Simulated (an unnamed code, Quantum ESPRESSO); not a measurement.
# MgO (P-6m2): zone-centre phonons, part 3 of 3

Wanted: the vibrations of MgO (P-6m2) at Γ, by two programs.

Quantum ESPRESSO 7.5; DFT LDA, scalar-relativistic, plane waves, PseudoDojo norm-conserving pseudopotentials.

So far, highest mode moved by the LO-TO term (cm⁻¹): step 9 (modes along a direction of q (1 0 0)) 661; step 10 (q direction 0×0×1) 690. The relaxed cell has a = 2.871, c = 2.624 Å (conventional setting).

## Step 11: Modes along a direction of q (1 1 1)

Contents of dynmat.in:

```
&INPUT
  fildyn = 'g.dyn'
  asr    = 'simple'
  fileig = 'dynmat.eig'
  q(1)   = 1.0
  q(2)   = 1.0
  q(3)   = 1.0
/
```

Command:

```console
$ dynmat.x -in dynmat.in > dynmat.out
```

The log of the run:

```text
[banner, memory and clock lines left out]
Program DYNMAT v.7.5

     Reading Dynamical Matrix from file g.dyn
     ...Force constants read
     ...epsilon and Z* read

     Polarizability (A^3 units)
     multiply by 0.557723 for Clausius-Mossotti correction
         3.505090    0.000000    0.000000
         0.000000    3.505090   -0.000000
         0.000000   -0.000000    3.627674

     IR activities are in (D/A)^2/amu units

# mode   [cm-1]    [THz]      IR
    1     -0.00   -0.0000    0.0000
    2     -0.00   -0.0000    0.0000
    3      0.00    0.0000    0.0000
    4    346.49   10.3874    9.3314
    5    353.92   10.6104   10.0577
    6    671.19   20.1217    9.7606
```

This step gave:

```
highest mode moved by the LO-TO term : 671.2 cm⁻¹
```

Zone-centre frequencies as printed; negative means imaginary. Modes:

```csv
mode,frequency (cm⁻¹)
1,0
2,0
3,0
4,346.5
5,353.9
6,671.2
```

The field moves 2 modes; the highest of them now lies at 671 cm⁻¹, where the highest that moved away lay at 358.

## Step 12: Cross-check with the unnamed code

A second program on the same cell, potentials, cutoff and meshes tests the implementation of the phonon response, not its convergence. Its field response is summed in its own way. Its k mesh is centred on Γ.

This step: DFT LDA, scalar-relativistic, plane waves, PseudoDojo norm-conserving pseudopotentials (unnamed code).

Contents of input.yaml:

```yaml
crystal:
  lattice:
    - [2.8710373216, 0.0, 0.0]
    - [-1.4355186611, 2.4863912556, 0.0]
    - [0.0, 0.0, 2.623841066]
  atoms:
    - { symbol: Mg, position: [0.0, 0.0, 0.0] }
    - { symbol: O, position: [0.3333333333, 0.6666666667, 0.5] }
kpoints:
  mp_grid: { grid: [9, 9, 8] }
hamiltonian:
  xc: lda
  pseudopotentials: { kind: nc, accuracy: standard }
scf:
  occupations: { method: fixed }
output:
  eigenvalues: true
basis:
  ecutwfc: 1142.878
phonons:
  method: dfpt
  dielectric: true
  rigid_motions: translations
```

Command:

```console
$ dft run input.yaml --threads 4 --pin off --max-ram 8192MiB --backend cpu --events-out ev --progress --plain --runs-dir out
```

The log of the run:

```text
Warning: basis.ecutwfc = 1142.878 eV is below the records' recommended 1142.878222 eV, and the density's cutoff is lower with it unless basis.ecutrho_ratio is high enough to keep the records' density cutoff: compare with a run at a higher cutoff
Engine: dft, aarch64-unknown-linux-gnu
Pseudopotentials: kind: nc
Pseudopotential: Mg, nc, valence charge 10, recommended cutoff 1142.878222 eV (normal), Mg.nc.paw (PseudoDojo's, or run here from an input of PseudoDojo's; its table is named by hamiltonian.pseudopotentials.accuracy)
Pseudopotential: O, nc, valence charge 6, recommended cutoff 1142.878222 eV (normal), O.nc.paw (PseudoDojo's, or run here from an input of PseudoDojo's; its table is named by hamiltonian.pseudopotentials.accuracy)
Functional definition: SPW92
  exchange = slater_x
  correlation = pw_c
Crystal: 2 atoms, lattice volume = 18.730 Å³
Basis set: ecut = 1142.878 eV, 1629 PW (Γ), exchange–correlation on 64×64×60 points (8 copies of the dense FFT grid, shifted against one another)
Bands: 12, of which v1, the nominal top of the filled ones, is band 8 counted from 1 (7 counted from 0)
Symmetry: 12 space group operations
k-points: 185 of 648 (irreducible under 2 space group operations, time reversal used)
Non-local potential: Mg, projectors of the file, l = 0: 2, l = 1: 2
Non-local potential: O, projectors of the file, l = 0: 2, l = 1: 2, l = 2: 1
Initial density: superposition of atomic densities (chi_scale 0.1, normalization cell, long waves kept (reshape's long-wave potential 0.00 eV rms))
Initial wavefunctions: pseudopotential atomic-orbital guess
Functional: x = slater, c = lda
SCF iter   1: F=—  HF=-2065.498164 eV  |F-HF|=—  |Δ(HF+E_count)|=         —  Δρ=9.35e-2  dr2=7.83e-1  ethr=3.10e-3  ⟨swp⟩=5.4  Hψ=11790  notcnv=0  defer=367
preconditioner: auto → none  [insulator: Δε(μ)=3.599 eV  Ē_g=18.129 eV  n_scr=8 (ndim 8)  ℏωp=24.3 eV  f_vac=0.000  ε∞_Penn≈2.8]
SCF iter   2: F=—  HF=-2065.155594 eV  |F-HF|=—  |Δ(HF+E_count)|=   3.43e-1  Δρ=3.16e-2  dr2=9.49e-2  ethr=3.10e-3  ⟨swp⟩=2.5  Hψ=5040  notcnv=0  defer=366
SCF iter   3: F=—  HF=-2065.122904 eV  |F-HF|=—  |Δ(HF+E_count)|=   3.27e-2  Δρ=6.91e-3  dr2=3.58e-3  ethr=5.93e-4  ⟨swp⟩=2.2  Hψ=3757  notcnv=0  defer=368
SCF iter   4: F=—  HF=-2065.123315 eV  |F-HF|=—  |Δ(HF+E_count)|=   4.11e-4  Δρ=4.68e-3  dr2=2.91e-3  ethr=2.24e-5  ⟨swp⟩=2.2  Hψ=3363  notcnv=0  defer=370
SCF iter   5: F=—  HF=-2065.122471 eV  |F-HF|=—  |Δ(HF+E_count)|=   8.44e-4  Δρ=2.71e-4  dr2=4.16e-6  ethr=1.82e-5  ⟨swp⟩=2.0  Hψ=3129  notcnv=0  defer=370
SCF iter   6: F=—  HF=-2065.122467 eV  |F-HF|=—  |Δ(HF+E_count)|=   4.09e-6  Δρ=3.42e-5  dr2=1.06e-7  ethr=2.60e-8  ⟨swp⟩=2.1  Hψ=3004  notcnv=0  defer=178
SCF iter   7: F=—  HF=-2065.122470 eV  |F-HF|=—  |Δ(HF+E_count)|=   3.39e-6  Δρ=5.58e-6  dr2=8.08e-10  ethr=6.61e-10  ⟨swp⟩=2.2  Hψ=3307  notcnv=0  defer=3
SCF iter   8: F=-2065.122470 eV  HF=-2065.122470 eV  |F-HF|=1.82e-12  |Δ(HF+E_count)|=  3.71e-10  Δρ=3.47e-7  dr2=5.27e-12  ethr=1.00e-12  ⟨swp⟩=8.3  Hψ=13214  notcnv=0
SCF 1 converged in 8 iterations: F = -2065.122470 eV  dr2 = 5.27e-12
NSCF: frozen V_eff on 4 k-points
DFPT response loops at Γ: preconditioner auto → none (the input reference at scf.mixing.eps_inf says where Resta's filter doesn't serve); β = 0.50; Broyden in place of MSR1
── the response to a field inside a basis, on 12×12×12 k-points: an SCF that follows is theirs, and a resumed run solves both again ──
Bands: 9, of which v1, the nominal top of the filled ones, is band 8 counted from 1 (7 counted from 0)
k-points: 252 of 1728 (irreducible under 4 space group operations, time reversal used)
Initial density: handed on by an earlier stage of this run
Initial wavefunctions: pseudopotential atomic-orbital guess (no wavefunctions were taken with the density)
Eigensolver: Dense (252 Hₖ)
SCF iter   1: F=—  HF=-2065.120345 eV  |F-HF|=—  |Δ(HF+E_count)|=         —  Δρ=1.21e-4  dr2=2.00e-7  ethr=1.00e-1
preconditioner: auto → none  [insulator: Δε(μ)=3.823 eV  Ē_g=12.775 eV  n_scr=8 (ndim 8)  ℏωp=24.3 eV  f_vac=0.000  ε∞_Penn≈4.6]
SCF iter   2: F=-2065.120345 eV  HF=-2065.120345 eV  |F-HF|=1.04e-7  |Δ(HF+E_count)|=   3.18e-7  Δρ=6.02e-5  dr2=4.70e-8  ethr=1.25e-9
SCF 1 converged in 2 iterations: F = -2065.120345 eV  dr2 = 4.70e-8
DFPT response loops at Γ: mixed as the last ones told, above
WARN: field response: ε∞ stands inside a basis, on 12×12×12 points; the force constants stand on the 9×9×8 k-mesh, whose period is 13.27 times the interband length at k = (0.0000, 0.0000, 0.0000), direct gap 3.930 eV, under 14: take them and everything formed from them as unconverged, and compare with a denser kpoints.mp_grid
SCF converged after 8 iterations
Free energy (F): -2065.122470 eV
Harris-Foulkes:  -2065.122470 eV  (|F-HF|=1.82e-12)
Internal energy: -2065.122470 eV  (E = F + TS)
E sigma→0 (E₀):  -2065.122470 eV
Fermi energy:    8.305230 eV
--- Per-component energies (eV) ---
  E_band       = -297.007317
  E_kinetic    = 1228.656001
  E_local      = -1686.768641  (includes V_loc(G=0)·N_el)
  E_nonlocal   = -569.056836
  E_hartree    = 568.290277
  E_xc         = -324.967666
  E_vxc        = -406.418427  (∫ρ·V_xc dr)
  E_ewald      = -1281.275605
  E_smearing   = -0.000000  (= −TS)
  E_closure    = 0.000000  (closes the sum)
  Σ components = -2065.122470   (vs F -2065.122470, Δ=0.00e0)
--- Band table (eV; the first three rows and the last of 185) ---
  k-point 0: bands = [... 4 lower, -9.1523, 7.6793, 7.6793, 7.8776, 11.8076, 20.3008, 24.2776, 24.2776]
  k-point 1: bands = [... 4 lower, -8.9896, 6.7462, 7.7543, 7.7543, 12.6392, 20.4923, 24.4808, 24.4808]
  k-point 2: bands = [... 4 lower, -8.5631, 4.7882, 7.9414, 7.9414, 14.0777, 20.3074, 25.0658, 25.0658]
  k-point 184: bands = [... 4 lower, -7.1255, 4.0976, 5.4237, 6.8838, 14.9126, 21.1379, 21.2717, 22.8189]
--- Phonons (Γ-DFPT): 4 representative perturbations + reference, on 185 of 648 k-points (Σ response iterations 12) ---
  k mesh reduced under 2 symmetry operations, with k and −k counted as one. Each operation leaves every solved perturbation unchanged. A smaller set is not considered because the run solves the response to a homogeneous field
  ASR residual: 3.085e-4 → 0.000e0 eV/Å²; symmetrization residual: 7.561e-6 eV/Å²
  ASR residual per site (eV/Å²): 1.26e-4 3.09e-4
  Γ frequencies (cm⁻¹): 0.00 0.00 0.00 346.40 346.40 358.14
  ε∞ (high-frequency dielectric tensor):
        3.352363    -0.000000     0.000000
       -0.000000     3.352363     0.000000
        0.000000     0.000000     3.413833
  ε⁰ (static dielectric tensor: ions relaxed, cell fixed):
       12.201611     0.000000     0.000000
        0.000000    12.201611     0.000000
        0.000000     0.000000    12.701890
  ε⁰ − ε∞ (ionic part):
        8.849248     0.000000     0.000000
        0.000000     8.849248     0.000000
        0.000000     0.000000     9.288058
  softest optical mode at Γ: 346.40 cm⁻¹; the repairs (sum rule, projections) moved no ω² at Γ by more than (2.45 cm⁻¹)²
  Born effective charges Z* (e; rows j = field, columns β = displacement):
    site 0:
         1.97478    0.00000    0.00000
         0.00000    1.97478    0.00000
         0.00000    0.00000    2.09171
    site 1:
        -1.97478   -0.00000    0.00000
        -0.00000   -1.97478    0.00000
         0.00000    0.00000   -2.09171
  Z* charge neutrality: 5.640e-4 e pre-enforcement
  solved inside a basis spanned on kpoints, on 12×12×12 k-points, its susceptibility summed on 14×14×14: ε∞ is read to err by 7.9e-3, Z* by 1.1e-2 e (field_mesh: kpoints solves on kpoints); Z* is corrected for what the basis lacks
  optical modes at Γ without the LO–TO term, one row a degenerate level:
      ω (cm⁻¹)  modes    IR ((D/Å)²/amu)
        346.40      2            18.6504
        358.14      1            10.4622
  optical modes at Γ + LO–TO along q̂ = [1.0000, 0.0000, 0.0000]:
      ω (cm⁻¹)  modes    IR ((D/Å)²/amu)
        346.40      1             9.3252
        358.14      1            10.4622
        660.87      1             9.3252
  optical modes at Γ + LO–TO along q̂ = [0.0000, 1.0000, 0.0000]:
      ω (cm⁻¹)  modes    IR ((D/Å)²/amu)
        346.40      1             9.3252
        358.14      1            10.4622
        660.87      1             9.3252
  optical modes at Γ + LO–TO along q̂ = [0.0000, 0.0000, 1.0000]:
      ω (cm⁻¹)  modes    IR ((D/Å)²/amu)
        346.40      2            18.6504
        690.83      1            10.4622
```

The job ended after 30 s (4 threads; peak memory 0.88 GiB; 1.9 min of CPU time).

Read from the output:

```yaml
sum_rule_residual_before_enforcement: 3.09e-4 eV/Å²
miss_of_the_charge_sum_rule: 5.64e-4 e
estimated_error_of_the_dielectric_tensor: 0.007900
estimated_error_of_the_born_charges: 0.01080 e
highest_optical_zone_centre_mode_no_lo_to_term: 358.1 cm⁻¹
lowest_optical_zone_centre_mode: 346.4 cm⁻¹
mean_high_frequency_dielectric_constant: 3.373
largest_born_charge_in_size_third_of_the_trace: 2.014 e
highest_mode_moved_by_the_lo_to_term: 690.8 cm⁻¹
```

Transverse modes. Infrared lines, with heights relative to the strongest:

```csv
position (cm⁻¹),label,"IR intensity ((D/Å)²/amu), degenerate modes summed, relative"
346,E',100
358,A2'',56
```

The log warns that the force constants on this k mesh are to be taken as unconverged.

## Step 13: Side by side: QE PseudoDojo and the unnamed code, PseudoDojo

Worked out from the results:

| Quantity | Value |
| --- | --- |
| root-mean-square difference | 0.07 cm⁻¹ |
| largest difference | 0.09 cm⁻¹ |

Frequencies side by side, by row:

```csv
q (reciprocal lattice),mode,QE PseudoDojo (cm⁻¹),"unnamed code, PseudoDojo (cm⁻¹)"
0 0 0,1,0,0
0 0 0,2,0,0
0 0 0,3,0,0
0 0 0,4,346.5,346.4
0 0 0,5,346.5,346.4
0 0 0,6,358.1,358.1
```

The two runs side by side. Further quantities:

```csv
quantity,QE PseudoDojo,"unnamed code, PseudoDojo"
mean ε∞,3.379,3.373
"largest Born charge in size (e; the first before, the second after the charge sum rule)",2.016,2.014
```

At the zone centre the largest difference (acoustic modes at Γ apart) is 0.03 % of the highest mode.

## Step 14: Results

```
space group after relaxation                                           : P-6m2
volume per atom                                                        : 9.37 Å³
gap on the k-mesh                                                      : 3.50 eV
highest optical zone-centre mode (no LO-TO term)                       : 358.1 cm⁻¹
lowest optical zone-centre mode                                        : 346.5 cm⁻¹
highest mode moved by the LO-TO term                                   : 689.9 cm⁻¹
mean high-frequency dielectric constant                                : 3.38
largest Born charge in size (third of the trace)                       : 2.02 e
mean static dielectric constant                                        : 12.4
imaginary optical modes at the zone centre (no q mesh in this session) : none
largest difference from the unnamed code, PseudoDojo                             : 0.09 cm⁻¹
```

What this shows: At the LDA level the optical modes of MgO (P-6m2) at the zone centre (no LO-TO term) run from 346 to 358 cm⁻¹. Along the directions run, the highest mode that the macroscopic field moves lies at 690 cm⁻¹. Lattice motion raises the mean dielectric constant from 3.379 to 12.38. The Born charge of O is -2.016 e against a formal charge of -2, close to the ionic value. QE PseudoDojo and the unnamed code, PseudoDojo agree to 0.09 cm⁻¹ (0.03 % of the highest mode compared) on all solved modes but the acoustic ones at Γ, without the LO-TO term. These are harmonic frequencies at zero temperature: anharmonic shifts and linewidths and thermal expansion are left out. The unnamed code's log warns that force constants on this k mesh are to be taken as unconverged, an error that the frequencies of both programs share. The structure comes from a database and need not be the phase that is stable at ambient conditions.

[Host names and launcher messages were left out of these logs when they were recorded.]

[Logs are printed without paths, hosts, clocks, repeated set-up lines and the standing remarks that a program may print on its own settings, such as how far it seeks lower states.]

[Hosts, paths, dates, database ids (printed as entryN), source tags and the programs' standing remarks are cut or masked in the printed files.]
